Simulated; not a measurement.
# Charge state −1 of V_O-V_In in In2O3 (R-3c)

One charge state (−1) of a complex in In2O3 (R-3c), run in a cell of 80 host atoms with 1 O and 1 In taken out.

Main program and level: unnamed code; plane-wave PAW DFT, r2SCAN; relaxation and single points of a defect supercell at fixed charge in a uniform background.

### Step 1. The starting structure

The cell holds 78 atoms: 31 In and 47 O. Its edges and angles: a = 11.607 Å, b = 11.607 Å, c = 11.607 Å, α = 56.7°, β = 56.7°, γ = 56.7°. It derives from In2O3 (space group R-3c). Nearest the centre at fractional (0.601, 0.277, 0.703): O18 at 2.40 Å, O50 at 2.50 Å, In11 at 2.59 Å, O54 at 2.61 Å, O55 at 2.61 Å, In72 at 2.77 Å, In12 at 3.07 Å, O6 at 3.10 Å. The cell carries charge −1.

As a file:

```xyz
78
Lattice="5.5087 3.1804 9.7090 -5.5087 3.1804 9.7090 0.0000 -6.3609 9.7090" Properties=species:S:1:pos:R:3 pbc="T T T"
In    0.0000    0.0000    9.3634
In    0.0000    0.0000   12.4819
In    0.0000    0.0000    5.2001
In    0.0000    0.0000    2.0816
O    -1.9374   -0.1753    6.0681
O     0.8169    1.7655    6.0681
O     1.1205   -1.5902    6.0681
O     1.9374    0.1753    8.4954
O    -1.1205    1.5902    8.4954
O    -0.8169   -1.7655    8.4954
In    0.0000   -3.1804   14.2179
In    0.0000   -3.1804   17.3364
In    0.0000   -3.1804   10.0546
In    0.0000   -3.1804    6.9361
O    -1.9374   -3.3557   10.9226
O     0.8169   -1.4149   10.9226
O     1.1205   -4.7707   10.9226
O     1.9374   -3.0052   13.3499
O    -1.1205   -1.5902   13.3499
O    -0.8169   -4.9460   13.3499
In   -2.7543    1.5902   14.2179
In   -2.7543    1.5902   17.3364
In   -2.7543    1.5902   10.0546
In   -2.7543    1.5902    6.9361
O    -4.6918    1.4149   10.9226
O    -1.9374    3.3557   10.9226
O    -1.6338    0.0000   10.9226
O    -0.8169    1.7655   13.3499
O    -3.8749    3.1804   13.3499
O    -3.5713   -0.1753   13.3499
In   -2.7543   -1.5902   19.0724
In   -2.7543   -1.5902   22.1909
In   -2.7543   -1.5902   14.9091
In   -2.7543   -1.5902   11.7906
O    -4.6918   -1.7655   15.7771
O    -1.9374    0.1753   15.7771
O    -1.6338   -3.1804   15.7771
O    -0.8169   -1.4149   18.2044
O    -3.8749    0.0000   18.2044
O    -3.5713   -3.3557   18.2044
In    2.7543    1.5902   14.2179
In    2.7543    1.5902   17.3364
In    2.7543    1.5902   10.0546
In    2.7543    1.5902    6.9361
O     0.8169    1.4149   10.9226
O     3.5713    3.3557   10.9226
O     3.8749    0.0000   10.9226
O     4.6918    1.7655   13.3499
O     1.6338    3.1804   13.3499
O     1.9374   -0.1753   13.3499
In    2.7543   -1.5902   19.0724
In    2.7543   -1.5902   22.1909
In    2.7543   -1.5902   11.7906
O     3.5713    0.1753   15.7771
O     3.8749   -3.1804   15.7771
O     4.6918   -1.4149   18.2044
O     1.6338    0.0000   18.2044
O     1.9374   -3.3557   18.2044
In    0.0000    3.1804   19.0724
In    0.0000    3.1804   22.1909
In    0.0000    3.1804   14.9091
In    0.0000    3.1804   11.7906
O    -1.9374    3.0052   15.7771
O     0.8169    4.9460   15.7771
O     1.1205    1.5902   15.7771
O     1.9374    3.3557   18.2044
O    -1.1205    4.7707   18.2044
O    -0.8169    1.4149   18.2044
In    0.0000    0.0000   23.9269
In    0.0000    0.0000   27.0454
In    0.0000    0.0000   19.7636
In    0.0000    0.0000   16.6451
O    -1.9374   -0.1753   20.6316
O     0.8169    1.7655   20.6316
O     1.1205   -1.5902   20.6316
O     1.9374    0.1753   23.0589
O    -1.1205    1.5902   23.0589
O    -0.8169   -1.7655   23.0589
```

Screening for the image-charge correction: ε∞ = (5.22, 5.22, 4.98), ε0 = (12.14, 12.14, 15.15), computed on the host (DFPT, PBEsol, on the r2SCAN cell), and a cell off the functional's own equilibrium shifts the ionic part.

The cell's shortest repeat is 11.0 Å.

The run is spin-polarised, with the moment locked to 2 μB.

### Step 2. Geometry, r2SCAN

Each atom starts 0.05 Å or so off its site in a random direction. Forces are taken at one point at (¼, ¼, ¼). The cell holds 1 electron more than the neutral one, with a uniform background that keeps it neutral on the whole. The moment is locked at 2 μB to get this spin state; other moments, where tried, are runs of their own.

Contents of qm1_M2.relax/input.yaml:

```yaml
crystal:
  lattice:
    - [2.75434774, 1.59022343, 4.85449674]
    - [-2.75434774, 1.59022343, 4.85449674]
    - [0.0, -3.1804468, 4.85449676]
  atoms:
    - { symbol: In, position: [0.64293421, 0.64293421, 0.64293421] }
    - { symbol: In, position: [0.85706579, 0.85706579, 0.85706579] }
    - { symbol: In, position: [0.35706579, 0.35706579, 0.35706579] }
    - { symbol: In, position: [0.14293421, 0.14293421, 0.14293421] }
    - { symbol: O, position: [0.04658888, 0.75, 0.45341112] }
    - { symbol: O, position: [0.75, 0.45341112, 0.04658888] }
    - { symbol: O, position: [0.45341112, 0.04658888, 0.75] }
    - { symbol: O, position: [0.95341112, 0.25, 0.54658888] }
    - { symbol: O, position: [0.54658888, 0.95341112, 0.25] }
    - { symbol: O, position: [0.25, 0.54658888, 0.95341112] }
  supercell: [2, 2, 2]
  defects: [{ vacancy: 54 }, { vacancy: 52 }]
total_charge: -1
basis:
  ecutwfc: 500
  xc_grid: 2
hamiltonian:
  xc: r2scan
  pseudopotentials: { kind: paw, paw: { folder: soft_1 } }
kpoints:
  mp_grid: { grid: [1, 1, 1], shift: [0.25, 0.25, 0.25] }
magnetization:
  spin_polarized: true
  initial_magnetization: 2
  spin_locking: { lock_magnetization: hard }
scf:
  occupations: { method: fixed }
  max_iter: 100
output:
  forces: true
  charged_corrections:
    epsilon: [5.22, 5.22, 4.98]
    static_epsilon: [12.14, 12.14, 15.15]
    defect_position: [0.600914, 0.276766, 0.702619]
relax:
  f_tol: 0.02
  max_steps: 80
  random_displacement: { amplitude: 0.05, seed: 1981 }
checkpoint:
  write: "../qm1_M2.relax.run"
  compress: false
  write_wavefunctions: true
  write_every: 100000
```

The run is started by

```sh
> dft run input.yaml --threads 9 --pin off --max-ram 37683MiB --backend cuda --events-out ev --progress --plain --runs-dir out
```

Numbers of over 12 decimals in the logs are rounded to 6 here.

The program printed:

```text
[... repeated set-up lines and file paths are left out, and long positions are rounded to six places ...]
Warning: This run holds its total moment fixed (magnetization.spin_locking.lock_magnetization: hard) and mixes its density by anderson or broyden (scf.mixing.algorithm, typed or taken by auto). [...]
Engine: dft, x86_64-unknown-linux-gnu
Pseudopotentials: kind: paw
Pseudopotential: In, paw, valence charge 13, recommended cutoff 500 eV (meta_gga), soft_1/In.paw
Pseudopotential: O, paw, valence charge 6, recommended cutoff 500 eV (meta_gga), soft_1/O.paw
Functional definition: r2SCAN
  parameter k0 = 0.174
  parameter k1 = 0.065
  parameter a1 = 4.9479
  exchange = r2scan_x(k0 = k0, k1 = k1, a1 = a1)
  correlation = r2scan_c
device memory: the entry about to start is reckoned to put 8.7 GiB on a device that reports 70.0 GiB free
GPU FFT provider: cuFFT
GPU libraries: cuBLAS 13.8.2, cuFFT 12.4.0, cuSOLVER 12.3.4
Crystal: 78 atoms, lattice volume = 1020.616 Å³
Basis set: ecut = 500 eV, 25859 PW (Γ), exchange–correlation on 180×180×180 points (8 copies of the dense FFT grid, shifted against one another)
Bands: 422, of which v1, the nominal top of the filled ones, is band 343 counted from 1 (342 counted from 0)
Symmetry: 1 space group operations
k-points: 1
Non-local potential: In, projectors of the file, l = 0: 2, l = 1: 2, l = 2: 2, l = 3: 1
Non-local potential: O, projectors of the file, l = 0: 2, l = 1: 2, l = 2: 1
PAW form: soft (Blöchl's): semilocal exchange-correlation on the pseudo side does not see the compensation charge
PAW frozen core: In, regenerated for the run's functional (the file was generated under x = pbe(κ = 0.804, μ = 0.219515), c = pbe(β = 0.066725))
PAW frozen core: O, regenerated for the run's functional (the file was generated under x = pbe(κ = 0.804, μ = 0.219515), c = pbe(β = 0.066725))
PAW one-centre angular grid: In, 590 points (default); XC on 160 Gauss nodes
PAW one-centre angular grid: O, 302 points (default); XC on 160 Gauss nodes
Initial density: superposition of atomic densities (chi_scale 0.1, normalization cell, long waves kept (reshape's long-wave potential 0.30 eV rms))
Starting moments: Σ|m| = 2 μB on 78 of 78 sites
Initial wavefunctions: pseudopotential atomic-orbital guess
GPU buffer pool allocated for 729000 grid points (all kernels)
GPU transforms: local potential and band sums: pruned to the plane-wave sphere, on 90×90×90
Functional: x = r2scan, c = r2scan; τ floored in thin density (d = 2e-4 eV/Å³)
SCF iter   1: F=—  HF=-200696.782004 eV  |F-HF|=—  |Δ(HF+E_count)|=         —  Δρ=3.76e-2 (↑3.41e-2 ↓3.76e-2)  dr2=3.75e1  dr2_τ=8.98e-1  dr2_m=3.89e-1  M=2.000 μB ∫|m|=2.008 μB  β_m=1.20  ethr=3.10e-3  ⟨swp⟩=5.0  Hψ=2446  notcnv=0  defer=152
preconditioner: auto → Resta (q_TF=auto, 2.553 Å⁻¹)  ε∞=4.0  [insulator: Δε(μ)=0.079 eV  Ē_g=17.566 eV  n_scr=294 (ndim 8)  ℏωp=30.4 eV  f_vac=0.010  ε∞_Penn≈4.0]
spin=Collinear: Resta preconditioning applied to the charge; magnetization (m = ρ↑ − ρ↓) channel mixes plain (no charge-response kernel on spin).
SCF iter   2: F=—  HF=-200694.648911 eV  |F-HF|=—  |Δ(HF+E_count)|=    2.13e0  Δρ=2.49e-2 (↑2.49e-2 ↓2.47e-2)  dr2=1.76e1  dr2_τ=1.16e-1  dr2_m=6.20e-3  M=2.000 μB ∫|m|=2.093 μB  β_m=1.20  ethr=3.10e-3  ⟨swp⟩=2.0  Hψ=1522  notcnv=0  defer=153  κ⁻¹=1.0e0(r=1)
SCF iter   3: F=—  HF=-200693.375884 eV  |F-HF|=—  |Δ(HF+E_count)|=    1.27e0  Δρ=1.62e-2 (↑1.02e-2 ↓1.62e-2)  dr2=5.04e0  dr2_τ=7.81e-2  dr2_m=3.54e-1  M=2.000 μB ∫|m|=2.247 μB  β_m=1.20  ethr=2.57e-3  ⟨swp⟩=3.5  Hψ=1390  notcnv=0  defer=153  κ⁻¹=1.3e-1(r=2)
SCF iter   4: F=—  HF=-200693.161945 eV  |F-HF|=—  |Δ(HF+E_count)|=   2.14e-1  Δρ=9.21e-3 (↑7.62e-3 ↓9.21e-3)  dr2=2.21e0  dr2_τ=2.88e-2  dr2_m=5.27e-2  M=2.000 μB ∫|m|=2.196 μB  β_m=1.20  ethr=7.35e-4  ⟨swp⟩=2.0  Hψ=1523  notcnv=0  defer=154  κ⁻¹=9.1e-2(r=3)
SCF iter   5: F=—  HF=-200693.096358 eV  |F-HF|=—  |Δ(HF+E_count)|=   6.56e-2  Δρ=1.12e-2 (↑4.39e-3 ↓1.12e-2)  dr2=1.68e0  dr2_τ=4.76e-2  dr2_m=3.12e-1  M=2.000 μB ∫|m|=2.223 μB  β_m=1.20  ethr=3.22e-4  ⟨swp⟩=2.0  Hψ=1300  notcnv=0  defer=154  κ⁻¹=6.9e-2(r=4)
SCF iter   6: F=—  HF=-200693.162417 eV  |F-HF|=—  |Δ(HF+E_count)|=   6.61e-2  Δρ=8.62e-3 (↑2.92e-3 ↓8.62e-3)  dr2=1.20e0  dr2_τ=1.99e-2  dr2_m=1.47e-1  M=2.000 μB ∫|m|=2.213 μB  β_m=1.20  ethr=2.44e-4  ⟨swp⟩=2.0  Hψ=1409  notcnv=0  defer=154  κ⁻¹=5.4e-3(r=5)
SCF iter   7: F=—  HF=-200693.143370 eV  |F-HF|=—  |Δ(HF+E_count)|=   1.90e-2  Δρ=5.92e-3 (↑2.55e-3 ↓5.92e-3)  dr2=5.07e-1  dr2_τ=1.27e-2  dr2_m=8.10e-2  M=2.000 μB ∫|m|=2.188 μB  β_m=1.20  ethr=1.76e-4  ⟨swp⟩=2.0  Hψ=1112  notcnv=0  defer=153  κ⁻¹=4.5e-3(r=6)
SCF iter   8: F=—  HF=-200693.195364 eV  |F-HF|=—  |Δ(HF+E_count)|=   5.20e-2  Δρ=7.95e-3 (↑1.70e-3 ↓7.95e-3)  dr2=9.16e-1  dr2_τ=1.64e-2  dr2_m=1.42e-1  M=2.000 μB ∫|m|=2.214 μB  β_m=1.20  ethr=7.39e-5  ⟨swp⟩=2.0  Hψ=1297  notcnv=0  defer=154  κ⁻¹=2.3e-3(r=7)
SCF iter   9: F=—  HF=-200693.189737 eV  |F-HF|=—  |Δ(HF+E_count)|=   5.63e-3  Δρ=4.52e-3 (↑1.15e-3 ↓4.52e-3)  dr2=3.00e-1  dr2_τ=5.34e-3  dr2_m=4.50e-2  M=2.000 μB ∫|m|=2.197 μB  β_m=1.20  ethr=7.39e-5  ⟨swp⟩=2.0  Hψ=1407  notcnv=0  defer=154  κ⁻¹=1.6e-3(r=8)
SCF iter  10: F=—  HF=-200693.199849 eV  |F-HF|=—  |Δ(HF+E_count)|=   1.01e-2  Δρ=2.31e-3 (↑5.55e-4 ↓2.31e-3)  dr2=8.21e-2  dr2_τ=1.28e-3  dr2_m=1.18e-2  M=2.000 μB ∫|m|=2.186 μB  β_m=1.20  ethr=4.38e-5  ⟨swp⟩=2.0  Hψ=1116  notcnv=0  defer=154  κ⁻¹=4.3e-4(r=8)
SCF iter  11: F=—  HF=-200693.202400 eV  |F-HF|=—  |Δ(HF+E_count)|=   2.55e-3  Δρ=1.06e-3 (↑3.42e-4 ↓1.06e-3)  dr2=1.85e-2  dr2_τ=2.25e-4  dr2_m=2.22e-3  M=2.000 μB ∫|m|=2.184 μB  β_m=1.20  ethr=1.20e-5  ⟨swp⟩=2.0  Hψ=1013  notcnv=0  defer=154  κ⁻¹=2.2e-4(r=8)
SCF iter  12: F=—  HF=-200693.204723 eV  |F-HF|=—  |Δ(HF+E_count)|=   2.32e-3  Δρ=8.06e-4 (↑2.53e-4 ↓8.06e-4)  dr2=9.40e-3  dr2_τ=1.42e-4  dr2_m=1.28e-3  M=2.000 μB ∫|m|=2.185 μB  β_m=1.20  ethr=2.70e-6  ⟨swp⟩=2.0  Hψ=1299  notcnv=0  defer=154  κ⁻¹=6.9e-5(r=8)
SCF iter  13: F=—  HF=-200693.201835 eV  |F-HF|=—  |Δ(HF+E_count)|=   2.89e-3  Δρ=1.57e-4 (↑1.48e-4 ↓1.57e-4)  dr2=5.45e-4  dr2_τ=6.99e-6  dr2_m=2.43e-5  M=2.000 μB ∫|m|=2.184 μB  β_m=1.20  ethr=1.37e-6  ⟨swp⟩=2.0  Hψ=1367  notcnv=0  defer=151  κ⁻¹=5.5e-5(r=8)
SCF iter  14: F=—  HF=-200693.201985 eV  |F-HF|=—  |Δ(HF+E_count)|=   1.50e-4  Δρ=7.95e-5 (↑5.89e-5 ↓7.95e-5)  dr2=1.36e-4  dr2_τ=2.18e-6  dr2_m=1.20e-5  M=2.000 μB ∫|m|=2.184 μB  β_m=1.20  ethr=7.94e-8  ⟨swp⟩=2.0  Hψ=1299  notcnv=0  defer=153  κ⁻¹=2.1e-5(r=8)
[...]
SCF iter  10: F=—  HF=-200695.967077 eV  |F-HF|=—  |Δ(HF+E_count)|=   2.29e-3  Δρ=4.58e-5 (↑3.23e-5 ↓4.58e-5)  dr2=3.08e-5  dr2_τ=5.64e-7  dr2_m=2.00e-6  M=2.000 μB ∫|m|=2.141 μB  β_m=1.20  ethr=1.69e-8  ⟨swp⟩=2.0  Hψ=1340  notcnv=0  defer=147  κ⁻¹=2.7e-6(r=8)
SCF iter  11: F=—  HF=-200695.970143 eV  |F-HF|=—  |Δ(HF+E_count)|=   3.07e-3  Δρ=3.77e-5 (↑2.17e-5 ↓3.77e-5)  dr2=2.06e-5  dr2_τ=3.22e-7  dr2_m=1.83e-6  M=2.000 μB ∫|m|=2.141 μB  β_m=1.20  ethr=4.49e-9  ⟨swp⟩=2.0  Hψ=1486  notcnv=0  defer=147  κ⁻¹=2.4e-6(r=8)
SCF iter  12: F=—  HF=-200695.970157 eV  |F-HF|=—  |Δ(HF+E_count)|=   1.32e-5  Δρ=1.07e-5 (↑5.95e-6 ↓1.07e-5)  dr2=2.11e-6  dr2_τ=2.96e-8  dr2_m=2.43e-7  M=2.000 μB ∫|m|=2.141 μB  β_m=1.20  ethr=3.00e-9  ⟨swp⟩=2.0  Hψ=1339  notcnv=0  defer=147  κ⁻¹=5.7e-7(r=8)
SCF iter  13: F=—  HF=-200695.970157 eV  |F-HF|=—  |Δ(HF+E_count)|=   1.67e-7  Δρ=8.00e-6 (↑3.31e-6 ↓8.00e-6)  dr2=1.12e-6  dr2_τ=1.35e-8  dr2_m=1.12e-7  M=2.000 μB ∫|m|=2.141 μB  β_m=1.20  ethr=3.08e-10  ⟨swp⟩=2.0  Hψ=1340  notcnv=0  defer=147  κ⁻¹=2.0e-6(r=8)
SCF iter  14: F=—  HF=-200695.970157 eV  |F-HF|=—  |Δ(HF+E_count)|=   1.47e-7  Δρ=3.52e-6 (↑2.20e-6 ↓3.52e-6)  dr2=2.31e-7  dr2_τ=2.48e-9  dr2_m=1.21e-8  M=2.000 μB ∫|m|=2.141 μB  β_m=1.20  ethr=1.63e-10  ⟨swp⟩=2.0  Hψ=1339  notcnv=0  defer=147  κ⁻¹=8.6e-7(r=8)
SCF iter  15: F=-200695.970157 eV  HF=-200695.970157 eV  |F-HF|=1.92e-8  |Δ(HF+E_count)|=   1.65e-7  Δρ=1.37e-6 (↑1.11e-6 ↓1.37e-6)  dr2=4.66e-8  dr2_τ=6.41e-10  dr2_m=1.37e-9  M=2.000 μB ∫|m|=2.141 μB  ethr=1.46e-11  ⟨swp⟩=3.5  Hψ=2181  notcnv=0
SCF 11 converged in 15 iterations: F = -200695.970157 eV  dr2 = 4.66e-8
relax step  11: F+E_penalty+E_count = -200695.97015720 eV  Δ(F+E_penalty+E_count) = -2.537e-3 eV  max|allowed force component| = 1.866e-2 eV/Å  Δτ_max = 0.0148 Å  (15 SCF iters, accepted)
NSCF: frozen V_eff on 1 k-points
the band table was solved once a step of the walk had ended and its energy, with any forces and stress, was formed, with the checks that follow a solve (4079 applications of the Hamiltonian). They found nothing against the state; [...]
iter 1 solved again at ethr=6.91e-12 eV; its pass at ethr=3.10e-3 eV (dr2=4.74e-8 eV) is discarded
SCF iter   1: F=—  HF=-200695.970157 eV  |F-HF|=—  |Δ(HF+E_count)|=         —  Δρ=1.37e-6 (↑1.11e-6 ↓1.37e-6)  dr2=4.66e-8  dr2_τ=6.41e-10  dr2_m=1.38e-9  M=2.000 μB ∫|m|=2.141 μB  β_m=1.20  ethr=6.91e-12  ⟨swp⟩=2.0  Hψ=3032  notcnv=0
SCF iter   2: F=-200695.970157 eV  HF=-200695.970157 eV  |F-HF|=1.95e-8  |Δ(HF+E_count)|=   9.17e-9  Δρ=9.04e-7 (↑8.89e-7 ↓9.04e-7)  dr2=2.64e-8  dr2_τ=2.80e-10  dr2_m=4.65e-11  M=2.000 μB ∫|m|=2.141 μB  ethr=6.79e-12  ⟨swp⟩=3.0  Hψ=1769  notcnv=0
SCF 12 converged in 2 iterations: F = -200695.970157 eV  dr2 = 2.64e-8
NSCF: frozen V_eff on 1 k-points
the band table was solved once a step of the walk had ended and its energy, with any forces and stress, was formed, with the checks that follow a solve (3176 applications of the Hamiltonian). They found nothing against the state; [...]
SCF converged after 2 iterations
Stability not checked: this state was not tested for a lower state beside it, because the mixer in use, unlike msr1, does not test its closes by its own steps (another_mixer; see scf.mixing.algorithm and scf.lower_state_search)
Magnetization: 2.0000 μB (344.0000 up, 342.0000 down)
Absolute magnetization: 2.1294 μB (∫|ρ↑−ρ↓|, with the PAW one-centre terms)
Spin contamination: 0.0089 ħ² per cell (⟨S²⟩ above its minimum at these occupations)
Per-site moments (μB) at R_I (Å): [(0.00310801, 0.871486), (0.00210936, 0.845636), (0.00428752, 0.876201), [... 75 left out ...]
Free energy (F): -200695.970157 eV
Harris-Foulkes:  -200695.970157 eV  (|F-HF|=1.95e-8)
Internal energy: -200695.970157 eV  (E = F + TS)
E sigma→0 (E₀):  -200695.970157 eV
Fermi energy:    9.394583 (↑ 10.079784, ↓ 8.410389) eV
--- Per-component energies (eV) ---
  E_band       = -502.766513
  E_kinetic    = 14826.328265
  E_local      = -46797.313447  (includes V_loc(G=0)·N_el)
  E_nonlocal   = 12681.045807
  E_hartree    = 18595.575839
  E_xc         = -7373.044583
  E_vxc        = -7670.321183  (∫ρ·V_xc dr)
  E_paw        = -139205.514258  (= ΣΔE_a)
  E_vpaw       = -11229.273244  (= ΣTr[D̂ρ^β])
  E_aug_tail   = 0.009214  (compensation charges beyond the density's cutoff)
  E_vtau       = 495.610437  (kinetic-family band-sum trace: ∫τ·v_τ [+ j·A + Jᵃ·Aᵃ] dr)
  E_ewald      = -53451.487798
  E_core_change = 28.430804  (= ΣΔE_core)
  E_smearing   = -0.000000  (= −TS)
  E_closure    = -0.000000  (closes the sum)
  E_deformation_potential = -17.177666  (in the stress; not in F)
  Σ components = -200695.970157   (vs F -200695.970157, Δ=0.00e0)
--- Forces (eV/Å), atoms counted from 1 ---
  atom   1  In     0.00590640     0.00310120    -0.00104000
  atom   2  In     0.00075675     0.00611419    -0.00362027
  [... 3 atoms left out ...]
  atom   6  O     -0.00075938    -0.00596887    -0.00286428
  [... 4 atoms left out ...]
  atom  11  In     0.00116809    -0.00200422     0.00663555
  atom  12  In     0.00095843     0.00099310    -0.00063342
  [... 5 atoms left out ...]
  atom  18  O     -0.00230746    -0.00192299    -0.00340705
  [... 31 atoms left out ...]
  atom  50  O     -0.00382618    -0.00223150     0.00064523
  [... 3 atoms left out ...]
  atom  54  O      0.00379545    -0.00270361     0.01099345
  atom  55  O      0.01231040     0.00878763     0.01354470
  [... 1 atom left out ...]
  atom  57  O      0.00108189     0.00056684    -0.00257550
  [... 14 atoms left out ...]
  atom  72  In    -0.00207623     0.00474247     0.00102898
  [... 4 atoms left out ...]
  atom  77  O      0.00444424     0.00742478    -0.00808222
  [... 1 atom left out ...]
  max |Σ_I F_I| component: 8.36e-4 eV/Å
--- Charged-cell corrections in eV (Makov–Payne, q = -1.000 e, ε = [12.140, 12.140, 15.150]) ---
  F (periodic)     = -200695.970157  (uncorrected; the corrections below are reported, never added to it)
  E_corr1          = +0.158000  (monopole, q²α_M/2ε̄L, of the cell on which ε is isotropic)
  F Makov-Payne    = -200695.812158  (F + E_corr1; no measured alignment; for a localised charge, not one spread in a band: unchecked)
  no potential alignment in this run, which stands beside a crystal: run the host's input off dft write-host-input, and read the two finished runs by dft place-levels (neither reads a slab, a wire or a sheet, whose cell leaves a vacuum)
--- Band table (eV) ---
  k-point 0 ↑: bands = ["-10.5339", "-10.3459", "-10.2087", "-10.1717", [... 414 left out ...] "19.2264", "19.2654", "19.4215", "19.4616"]
  k-point 0 ↓: bands = ["-10.4346", "-10.1902", "-10.1572", "-10.0602", [... 414 left out ...] "19.2624", "19.3023", "19.4574", "19.4965"]
--- Relaxed structure (11 steps of the walk, 10 accepted, 0 SCFs on fresh bases) ---
  F+E_penalty+E_count = -200695.97015720 eV   max|allowed force component| = 1.866e-2 eV/Å
  atoms:
    - { symbol: In, position: [0.321694, 0.318482, 0.327541] }
    - { symbol: In, position: [0.426885, 0.430819, 0.426452] }
    [... 3 atoms left out ...]
    - { symbol: O, position: [0.378095, 0.230138, 0.016082] }
    [... 4 atoms left out ...]
    - { symbol: In, position: [0.317368, 0.310795, 0.826139] }
    - { symbol: In, position: [0.423275, 0.429629, 0.943136] }
    [... 5 atoms left out ...]
    - { symbol: O, position: [0.461967, 0.121514, 0.782182] }
    [... 31 atoms left out ...]
    - { symbol: O, position: [0.617465, 0.282547, 0.470174] }
    [... 3 atoms left out ...]
    - { symbol: O, position: [0.892944, 0.229006, 0.506753] }
    - { symbol: O, position: [0.736866, 0.010942, 0.884209] }
    [... 1 atom left out ...]
    - { symbol: O, position: [0.770280, 0.474963, 0.625814] }
    [... 14 atoms left out ...]
    - { symbol: In, position: [0.577001, 0.584066, 0.562505] }
    [... 4 atoms left out ...]
    - { symbol: O, position: [0.780090, 0.958803, 0.620698] }
    [... 1 atom left out ...]
```

Wall time 29 s (1 × NVIDIA H100 80GB HBM3 with 9 threads of AMD EPYC 7R13 (Zen 3), shared host); peak memory 2.9 GiB; 64 s of CPU time.

(Part 1 of 2 ends here.)

[Logs are printed without paths, hosts, clocks, repeated set-up lines and the standing remarks that a program may print on its own settings, such as how far it seeks lower states.]

[Hosts, paths, dates, database ids (printed as entryN), source tags and the programs' standing remarks are cut or masked in the printed files.]

[A defect's name tells the site on which it was built; relaxed atoms can leave that site.]

[For some hosts the program warned that the k-mesh of the response run may be too coarse for force constants and the static dielectric constant; such warnings are not shown here.]
